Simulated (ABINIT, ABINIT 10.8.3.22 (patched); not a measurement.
# How slowly RPA converges: KF (Pm-3m)

Wanted: RPA correlation energy of KF (Pm-3m), with cost.

Program: ABINIT 10.8.3.22 (patched build). Level of theory: LDA and many-body steps on it, plane waves. Results are calculated unless marked as measured.

## (1) Set-up

It takes space group Pm-3m (No. 221, cubic). The conventional cell has a = 3.259 Å, b = 3.259 Å, c = 3.259 Å, α = 90.00°, β = 90.00°, γ = 90.00°. Nearest to K lie 8 F at 2.82 Å. F has 8 K at 2.82 Å nearest. Farther neighbours and most contacts between anions are not listed.

The cell and positions are those that the Materials Project relaxed with its own functionals (PBE, PBE+U or r2SCAN), kept fixed. This is not the form that KF usually takes at ambient conditions.

## (2) Empty states on the mesh, 4×4×4 mesh, 166 bands

This step: ABINIT 10.8.3.22 (patched build); DFT, LDA, plane waves, norm-conserving pseudopotentials.

The sums over transitions need many empty states on a uniform mesh; this step solves for them.

File run.abi:

```
acell 3*1.0 Angstrom
rprim 
  3.258955000000 0.000000000000 0.000000000000
  0.000000000000 3.258955000000 0.000000000000
  0.000000000000 0.000000000000 3.258955000000
ntypat 2
znucl 19 9
natom 2
typat 1 2
xred 
  0.000000000000 0.000000000000 0.000000000000
  0.500000000000 0.500000000000 0.500000000000
pp_dirpath "pseudos"
pseudos "K.upf, F.upf"
ecut 36
ngkpt 4 4 4
nshiftk 1
shiftk 0 0 0
kptopt 1
chksymbreak 0
iscf -2
irdden 1
istwfk *1
nband 166
nbdbuf 14
tolwfr 1e-09
nstep 60
prtvol 0
indata_prefix "in"
outdata_prefix "out"
tmpdata_prefix "tmp"
```

Launch:

```sh
$ abinit run.abi > log
```

Numbers of over 12 decimals in the logs are rounded to 6 here.

What it wrote:

```text
.Version 10.8.3.22 of ABINIT. v10.8.2 released Aug 2026.

 Symmetries : space group Pm -3 m (#221); Bravais cP (primitive cubic)
[... echo of the input left out ...]
== DATASET  1 ==================================================================
-   mpi_nproc: 1, omp_nthreads: -1 (-1 if OMP is not activated)

--- !DatasetInfo
iteration_state: {dtset: 1, }
dimensions: {natom: 2, nkpt: 10, mband: 166, nsppol: 1, nspinor: 1, nspden: 1, mpw: 2469, }
cutoff_energies: {ecut:  36.0, pawecutdg:  -1.0, }
electrons: {nelect:   1.60000000E+01, charge:   0.00000000E+00, occopt:   1.00000000E+00, tsmear:   1.00000000E-02, }

 Real(R)+Recip(G) space primitive vectors, cartesian coordinates (Bohr,Bohr^-1):
 R(1)=  6.1585324  0.0000000  0.0000000  G(1)=  0.1623763  0.0000000  0.0000000
 R(2)=  0.0000000  6.1585324  0.0000000  G(2)=  0.0000000  0.1623763  0.0000000
 R(3)=  0.0000000  0.0000000  6.1585324  G(3)=  0.0000000  0.0000000  0.1623763
 Unit cell volume ucvol=  2.3357787E+02 bohr^3
 Angles (23,13,12)=  9.00000000E+01  9.00000000E+01  9.00000000E+01 degrees

 getcut: wavevector=  0.0000  0.0000  0.0000  ngfft=  36  36  36
         ecut(hartree)=     36.000   => boxcut(ratio)=   2.16426

--- Pseudopotential description ------------------------------------------------
- K Generated using ONCVPSP code by D. R. Hamann
- 19.00000   9.00000  180309                  znucl, zion, pspdat
12 -1012 2 -1 2170                            pspcod,pspxc,lmax,lloc,mmax
     nproj     2     2     2
  pspatm : epsatm=    8.21740868
         --- l  ekb(1:nproj) -->
             0   10.940065    0.829722
             1    4.437415    0.568178
             2   -3.386874   -1.066382
 pspatm: atomic psp has been read  and splines computed

- F Generated using ONCVPSP code by D. R. Hamann
-  9.00000   7.00000  201202                  znucl, zion, pspdat
12 -1012 2 -1 824                             pspcod,pspxc,lmax,lloc,mmax
     nproj     2     2     1
  pspatm : epsatm=    4.94580260
         --- l  ekb(1:nproj) -->
[...]
2   -2.364936
 pspatm: atomic psp has been read  and splines computed

--------------------------------------------------------------------------------

================================================================================
 prteigrs : about to open file out_EIG
 Non-SCF case, kpt    1 (  0.00000  0.00000  0.00000), residuals and eigenvalues=
  6.45E-11  9.58E-10  5.48E-11  4.42E-11  2.17E-10  1.19E-10  1.54E-10  1.14E-10
  9.93E-10  3.97E-10  5.13E-10  7.51E-11  5.51E-11  7.76E-11  5.99E-11  1.35E-10
  9.34E-10  7.42E-11  6.39E-10  7.55E-11  2.92E-10  5.18E-10  6.39E-10  1.15E-10
[...]
3.24E-04  5.26E-05  3.85E-04  1.46E-03  6.20E-04  4.18E-04
 -9.4696E-01 -6.4940E-01 -3.2977E-01 -3.2977E-01 -3.2977E-01  2.6363E-02
  2.6363E-02  2.6363E-02  2.4640E-01  3.2642E-01  3.2642E-01  5.3178E-01
[...]
5.4276E+00  5.4278E+00  5.4291E+00  5.4292E+00  5.4294E+00  5.4662E+00
  5.4670E+00  5.4689E+00  5.4795E+00  5.4982E+00
 prteigrs : prtvol=0 or 1, do not print more k-points.

--- !ResultsGS
iteration_state: {dtset: 1, }
comment   : Summary of ground state results
lattice_vectors:
- [  6.1585324,   0.0000000,   0.0000000, ]
- [  0.0000000,   6.1585324,   0.0000000, ]
- [  0.0000000,   0.0000000,   6.1585324, ]
lattice_lengths: [   6.15853,    6.15853,    6.15853, ]
lattice_angles: [ 90.000,  90.000,  90.000, ] # degrees, (23, 13, 12)
lattice_volume:   2.3357787E+02
convergence: {deltae:  0.000E+00, res2:  0.000E+00, residm:  9.978E-10, diffor:  0.000E+00, }
etotal    :  -5.46080978E+01
entropy   :   0.00000000E+00
fermie    :   2.82244235E-02
cartesian_stress_tensor: null
pressure_GPa: null
xred      :
- [  0.0000E+00,   0.0000E+00,   0.0000E+00,  K]
- [  5.0000E-01,   5.0000E-01,   5.0000E-01,  F]
cartesian_forces: null
force_length_stats: {min: null, max: null, mean: null, }

 Integrated electronic density in atomic spheres:
 ------------------------------------------------
 Atom  Sphere_radius  Integrated_density
[...]
================================================================================

 ----iterations are completed or convergence reached----

 Mean square residual over all n,k,spin=   32.228E-11; max=  99.781E-11
 reduced coordinates (array xred) for    2 atoms
       0.000000000000      0.000000000000      0.000000000000
       0.500000000000      0.500000000000      0.500000000000

 cartesian coordinates (angstrom) at end:
    1      0.000000     0.000000     0.000000
    2      1.629477     1.629477     1.629477
 length scales=  1.889726125908  1.889726125908  1.889726125908 bohr
              =  1.000000000000  1.000000000000  1.000000000000 angstroms
 prteigrs : about to open file out_EIG
 Eigenvalues (hartree) for nkpt=  10  k points:
 kpt#   1, nband=166, wtk=  0.01563, kpt=  0.0000  0.0000  0.0000 (reduced coord)
[...]
5.12642    5.12642    5.12905    5.12905    5.12905    5.13475    5.14361    5.14361
   5.22689    5.22689    5.22689    5.42762    5.42764    5.42779    5.42911    5.42916
   5.42941    5.46624    5.46701    5.46887    5.47955    5.49824
 prteigrs : prtvol=0 or 1, do not print more k-points.

== END DATASET(S) ==============================================================
================================================================================

 -outvars: echo values of variables after computation  --------
            nband         166
             nkpt          10
          spgroup         221
 [... the other variables as echoed above ...]

 Calculation completed.
```

Run time: 1.8 min. Hardware: 1 MPI rank of Arm Neoverse V1, shared host; peak memory 0.12 GiB.

Numbers from this step:

```yaml
gap: 5.937 eV
k_of_the_valence_top: 0.5, 0.5, 0
k_of_the_conduction_bottom: 0, 0, 0
least_direct_gap: 5.988 eV
k_points_computed: 10
lowest_point_of_the_top_converged_band_above_the_valence_top: 139.1969 eV
```

On this mesh the gap is 5.937 eV.

The density comes from a self-consistent run that is not shown.

## (3) RPA energy: 4×4×4 mesh, 31 bands, screening to 54.4 eV

The RPA dielectric matrix is built and inverted for each q.

This step: RPA screening on LDA, plane waves, norm-conserving pseudopotentials.

run.abi, as its differences from that of step 2:

```diff
@@ -20,10 +20,15 @@
 chksymbreak 0
-iscf -2
-irdden 1
 istwfk *1
-nband 166
-nbdbuf 14
-tolwfr 1e-09
-nstep 60
-prtvol 0
+occopt 1
+irdwfk 1
+optdriver 3
+nband 31
+ecuteps 2
+inclvkb 2
+awtr 1
+symchi 1
+gwcalctyp 1
+nfreqre 0
+nfreqim 8
+gwrpacorr 1
 indata_prefix "in"
```

Launch:

```sh
$ abinit run.abi > log
```

What it wrote:

```text
.Version 10.8.3.22 of ABINIT. v10.8.2 released Aug 2026.

 Symmetries : space group Pm -3 m (#221); Bravais cP (primitive cubic)
[... echo of the input left out ...]
== DATASET  1 ==================================================================
-   mpi_nproc: 1, omp_nthreads: -1 (-1 if OMP is not activated)

--- !DatasetInfo
iteration_state: {dtset: 1, }
dimensions: {natom: 2, nkpt: 10, mband: 31, nsppol: 1, nspinor: 1, nspden: 1, mpw: 2469, }
cutoff_energies: {ecut:  36.0, pawecutdg:  -1.0, }
electrons: {nelect:   1.60000000E+01, charge:   0.00000000E+00, occopt:   1.00000000E+00, tsmear:   1.00000000E-02, }

 SCREENING: Calculation of the susceptibility and dielectric matrices

 Based on a program developped by R.W. Godby, V. Olevano, G. Onida, and L. Reining.
 Incorporated in ABINIT by V. Olevano, G.-M. Rignanese, and M. Torrent.
.Using double precision arithmetic ; gwpc =  8

[... cell and pseudopotentials left out ...]
--------------------------------------------------------------------------------

 ==== K-mesh for the wavefunctions ====
 Number of points in the irreducible wedge :    10
[... list of points left out ...]
 Together with 48 symmetry operations and time-reversal symmetry
 yields    64 points in the full Brillouin Zone.

 ==== Q-mesh for the screening function ====
 Number of points in the irreducible wedge :    10
[... list of points left out ...]
 Together with 48 symmetry operations and time-reversal symmetry
 yields    64 points in the full Brillouin Zone.

 setmesh: FFT mesh size selected  =    24x   24x   24
          total number of points  =        13824

 vcoul_init : cutoff-mode = AUXILIARY_FUNCTION
 q-points for optical limit:   1
     1)      0.000010    0.000020    0.000030

- screening: taking advantage of time-reversal symmetry
- Maximum band index for partially occupied states nbvw = 8
- Remaining bands to be divided among processors   nbcw = 23
- Number of bands treated by each node ~23

 Number of electrons calculated from density =   16.0000; Expected =   16.0000
 average of density, n =  0.068500
 r_s =    1.5161
 omega_plasma =   25.2464 [eV]

 calculating chi0 at frequencies [eV] :
  1    0.000000E+00    0.000000E+00
  2    0.000000E+00    1.343289E+03
  3    0.000000E+00    2.404413E+02
[...]
8    0.000000E+00    3.079585E+00
  9    0.000000E+00    5.512287E-01

--------------------------------------------------------------------------------
  q-point number  1        q = ( 0.000000, 0.000000, 0.000000) [r.l.u.]
--------------------------------------------------------------------------------
[... chi0 elements left out ...]
  [... further frequencies ...]

 For q-point:  0.000010 0.000020 0.000030
  dielectric constant =   2.1077
  dielectric constant without local fields =   2.2872

  Average fulfillment of the sum rule on Im[epsilon] for q-point    1 :     39.16  [%]
[... wings left out ...]
  q-point number  2        q = ( 0.250000, 0.000000, 0.000000) [r.l.u.]
--------------------------------------------------------------------------------
[... chi0 elements left out ...]
  [... further frequencies ...]

  Average fulfillment of the sum rule on Im[epsilon] for q-point    2 :     55.66  [%]

 [... 8 further q-points ...]
```

Run time: 11 s. Hardware: 1 MPI rank; peak memory 0.14 GiB.

Numbers from this step:

```
ε∞ with local fields, on this mesh, along the program's q direction : 2.108
the same without local fields                                       : 2.287
plasma frequency                                                    : 25.25 eV
plane waves in the screening matrix                                 : 27
RPA correlation energy                                              : -5.637 eV
```

Local fields lower ε∞ by 8 %. On a Γ-centred mesh this coarse the value itself is usually too large, while a short band sum pulls it down.

## (4) RPA energy: 4×4×4 mesh, 59 bands, screening to 89.8 eV

run.abi, as its differences from that of step 3:

```diff
@@ -24,4 +24,4 @@
 optdriver 3
-nband 31
-ecuteps 2
+nband 59
+ecuteps 3.3
 inclvkb 2
```

Launch:

```sh
$ abinit run.abi > log
```

What it wrote:

```text
.Version 10.8.3.22 of ABINIT. v10.8.2 released Aug 2026.

 Symmetries : space group Pm -3 m (#221); Bravais cP (primitive cubic)
[... echo of the input left out ...]
== DATASET  1 ==================================================================
-   mpi_nproc: 1, omp_nthreads: -1 (-1 if OMP is not activated)

--- !DatasetInfo
iteration_state: {dtset: 1, }
dimensions: {natom: 2, nkpt: 10, mband: 59, nsppol: 1, nspinor: 1, nspden: 1, mpw: 2469, }
cutoff_energies: {ecut:  36.0, pawecutdg:  -1.0, }
electrons: {nelect:   1.60000000E+01, charge:   0.00000000E+00, occopt:   1.00000000E+00, tsmear:   1.00000000E-02, }

 SCREENING: Calculation of the susceptibility and dielectric matrices

 Based on a program developped by R.W. Godby, V. Olevano, G. Onida, and L. Reining.
 Incorporated in ABINIT by V. Olevano, G.-M. Rignanese, and M. Torrent.
.Using double precision arithmetic ; gwpc =  8

[... cell and pseudopotentials left out ...]
--------------------------------------------------------------------------------

 ==== K-mesh for the wavefunctions ====
 Number of points in the irreducible wedge :    10
[...]
- Number of bands treated by each node ~51

 Number of electrons calculated from density =   16.0000; Expected =   16.0000
 average of density, n =  0.068500
 r_s =    1.5161
 omega_plasma =   25.2464 [eV]

 calculating chi0 at frequencies [eV] :
  1    0.000000E+00    0.000000E+00
  2    0.000000E+00    1.343289E+03
  3    0.000000E+00    2.404413E+02
[...]
8    0.000000E+00    3.079585E+00
  9    0.000000E+00    5.512287E-01

--------------------------------------------------------------------------------
  q-point number  1        q = ( 0.000000, 0.000000, 0.000000) [r.l.u.]
--------------------------------------------------------------------------------
[... chi0 elements left out ...]
  [... further frequencies ...]

 For q-point:  0.000010 0.000020 0.000030
  dielectric constant =   2.1081
  dielectric constant without local fields =   2.3130

  Average fulfillment of the sum rule on Im[epsilon] for q-point    1 :     56.22  [%]
[... wings left out ...]
  q-point number  2        q = ( 0.250000, 0.000000, 0.000000) [r.l.u.]
--------------------------------------------------------------------------------
[... chi0 elements left out ...]
  [... further frequencies ...]

  Average fulfillment of the sum rule on Im[epsilon] for q-point    2 :     68.64  [%]

 [... 8 further q-points ...]
```

The job ended after 30 s (1 MPI rank; peak memory 0.21 GiB).

Numbers from this step:

* ε∞ with local fields, on this mesh, along the program's q direction: 2.108
* the same without local fields: 2.313
* plasma frequency: 25.25 eV
* plane waves in the screening matrix: 81
* RPA correlation energy: -11.47 eV

## (5) RPA energy: 4×4×4 mesh, 101 bands, screening to 136.1 eV

run.abi, as its differences from that of step 4:

```diff
@@ -24,4 +24,4 @@
 optdriver 3
-nband 59
-ecuteps 3.3
+nband 101
+ecuteps 5
 inclvkb 2
```

Launch:

```sh
$ abinit run.abi > log
```

What it wrote:

```text
.Version 10.8.3.22 of ABINIT. v10.8.2 released Aug 2026.

 Symmetries : space group Pm -3 m (#221); Bravais cP (primitive cubic)
[... echo of the input left out ...]
== DATASET  1 ==================================================================
-   mpi_nproc: 1, omp_nthreads: -1 (-1 if OMP is not activated)

--- !DatasetInfo
iteration_state: {dtset: 1, }
dimensions: {natom: 2, nkpt: 10, mband: 101, nsppol: 1, nspinor: 1, nspden: 1, mpw: 2469, }
cutoff_energies: {ecut:  36.0, pawecutdg:  -1.0, }
[...]
[... chi0 elements left out ...]
  [... further frequencies ...]

 For q-point:  0.000010 0.000020 0.000030
  dielectric constant =   2.1083
  dielectric constant without local fields =   2.3194

  Average fulfillment of the sum rule on Im[epsilon] for q-point    1 :     70.08  [%]
[... wings left out ...]
  q-point number  2        q = ( 0.250000, 0.000000, 0.000000) [r.l.u.]
--------------------------------------------------------------------------------
[... chi0 elements left out ...]
  [... further frequencies ...]

  Average fulfillment of the sum rule on Im[epsilon] for q-point    2 :     78.45  [%]

 [... 8 further q-points ...]
```

The job ended after 72 s (1 MPI rank; peak memory 0.32 GiB).

Numbers from this step:

| Property | Result |
| --- | --- |
| ε∞ with local fields, on this mesh, along the program's q direction | 2.108 |
| the same without local fields | 2.319 |
| plasma frequency | 25.25 eV |
| plane waves in the screening matrix | 123 |
| RPA correlation energy | -14.73 eV |

## (6) RPA energy: 4×4×4 mesh, 152 bands, screening to 179.6 eV

run.abi, as its differences from that of step 5:

```diff
@@ -24,4 +24,4 @@
 optdriver 3
-nband 101
-ecuteps 5
+nband 152
+ecuteps 6.6
 inclvkb 2
```

Launch:

```sh
$ abinit run.abi > log
```

What it wrote:

```text
.Version 10.8.3.22 of ABINIT. v10.8.2 released Aug 2026.

 Symmetries : space group Pm -3 m (#221); Bravais cP (primitive cubic)
[... echo of the input left out ...]
== DATASET  1 ==================================================================
-   mpi_nproc: 1, omp_nthreads: -1 (-1 if OMP is not activated)

--- !DatasetInfo
iteration_state: {dtset: 1, }
dimensions: {natom: 2, nkpt: 10, mband: 152, nsppol: 1, nspinor: 1, nspden: 1, mpw: 2469, }
cutoff_energies: {ecut:  36.0, pawecutdg:  -1.0, }
[...]
[... chi0 elements left out ...]
  [... further frequencies ...]

 For q-point:  0.000010 0.000020 0.000030
  dielectric constant =   2.1062
  dielectric constant without local fields =   2.3212

  Average fulfillment of the sum rule on Im[epsilon] for q-point    1 :     78.35  [%]
[... wings left out ...]
  q-point number  2        q = ( 0.250000, 0.000000, 0.000000) [r.l.u.]
--------------------------------------------------------------------------------
[... chi0 elements left out ...]
  [... further frequencies ...]

  Average fulfillment of the sum rule on Im[epsilon] for q-point    2 :     84.18  [%]

 [... 8 further q-points ...]
```

Wall time 2.9 min (1 MPI rank); peak memory 0.45 GiB.

This step gave:

- ε∞ with local fields, on this mesh, along the program's q direction: 2.106
- the same without local fields: 2.321
- plasma frequency: 25.25 eV
- plane waves in the screening matrix: 179
- RPA correlation energy: -17.49 eV

## (7) RPA energy: 4×4×4 mesh, 59 bands, screening to 136.1 eV, 4 frequencies

run.abi, as its differences from that of step 6:

```diff
@@ -24,4 +24,4 @@
 optdriver 3
-nband 152
-ecuteps 6.6
+nband 59
+ecuteps 5
 inclvkb 2
@@ -31,3 +31,3 @@
 nfreqre 0
-nfreqim 8
+nfreqim 4
 gwrpacorr 1
```

Launch:

```sh
$ abinit run.abi > log
```

What it wrote:

```text
.Version 10.8.3.22 of ABINIT. v10.8.2 released Aug 2026.

 Symmetries : space group Pm -3 m (#221); Bravais cP (primitive cubic)
[... echo of the input left out ...]
== DATASET  1 ==================================================================
-   mpi_nproc: 1, omp_nthreads: -1 (-1 if OMP is not activated)

--- !DatasetInfo
iteration_state: {dtset: 1, }
dimensions: {natom: 2, nkpt: 10, mband: 59, nsppol: 1, nspinor: 1, nspden: 1, mpw: 2469, }
cutoff_energies: {ecut:  36.0, pawecutdg:  -1.0, }
[...]
[... chi0 elements left out ...]
  [... further frequencies ...]

 For q-point:  0.000010 0.000020 0.000030
  dielectric constant =   2.1051
  dielectric constant without local fields =   2.3130

  Average fulfillment of the sum rule on Im[epsilon] for q-point    1 :     54.95  [%]
[... wings left out ...]
  q-point number  2        q = ( 0.250000, 0.000000, 0.000000) [r.l.u.]
--------------------------------------------------------------------------------
[... chi0 elements left out ...]
  [... further frequencies ...]

  Average fulfillment of the sum rule on Im[epsilon] for q-point    2 :     68.14  [%]

 [... 8 further q-points ...]
```

It took 32 s on 1 MPI rank; peak memory 0.21 GiB.

Numbers from this step:

```
ε∞ with local fields, on this mesh, along the program's q direction : 2.105
the same without local fields                                       : 2.313
plasma frequency                                                    : 25.25 eV
plane waves in the screening matrix                                 : 123
RPA correlation energy                                              : -12.63 eV
```

## (8) The rungs together

Times are wall times on 1 MPI rank of Arm Neoverse V1, shared host, good to a factor of about two.

```
bands  cutoff (eV)  plane waves  frequencies  E_c (eV/atom)     time
   31         54.4           27            8         -2.819     11 s
   59         89.8           81            8         -5.735     30 s
  101        136.1          123            8         -7.366     72 s
  152        179.6          179            8         -8.744  2.9 min
   59        136.1          123            4         -6.316     32 s
```

## (9) Outcome

| Quantity | Value |
| --- | --- |
| 4×4×4 mesh, 31 bands, screening to 54.4 eV | -2.819 eV/atom |
| 4×4×4 mesh, 59 bands, screening to 89.8 eV | -5.735 eV/atom |
| 4×4×4 mesh, 101 bands, screening to 136.1 eV | -7.366 eV/atom |
| 4×4×4 mesh, 152 bands, screening to 179.6 eV | -8.744 eV/atom |
| limit by the two highest rungs | -11.42 eV/atom |

Rows off the diagonal of bands and cutoff are checks and stay out of the ladder. The energy is still falling: −1.379 eV/atom over the last rung. A line in cutoff^(−3/2) puts the limit near -11.42 eV/atom, 31 % beyond the top rung; the pair below gives -9.25, so the estimate is rough. The value holds the valence electrons of these pseudopotentials alone, on one mesh; differences between structures converge far faster than the total.

[Paths, hosts, dates, memory and timing lines, banners, echoed tables and standing remarks are left out of the program output.]

[Logs are printed without paths, hosts, clocks, repeated set-up lines and the standing remarks that a program may print on its own settings, such as how far it seeks lower states.]

[Runs of the session that timed out or met a known fault of the program may be left out.]

[Hosts, paths, dates, database ids (printed as entryN), source tags and the programs' standing remarks are cut or masked in the printed files.]

[G0W0 gaps are taken among the corrected bands and points alone; a level outside them can change the order at an edge.]

[Where the unnamed code stands beside ABINIT at settings called matched, ABINIT's density can come from a denser mesh and the files from another edition; pairs whose starting gaps differed by over 0.03 eV were left out, so agreement reads better than it is.]
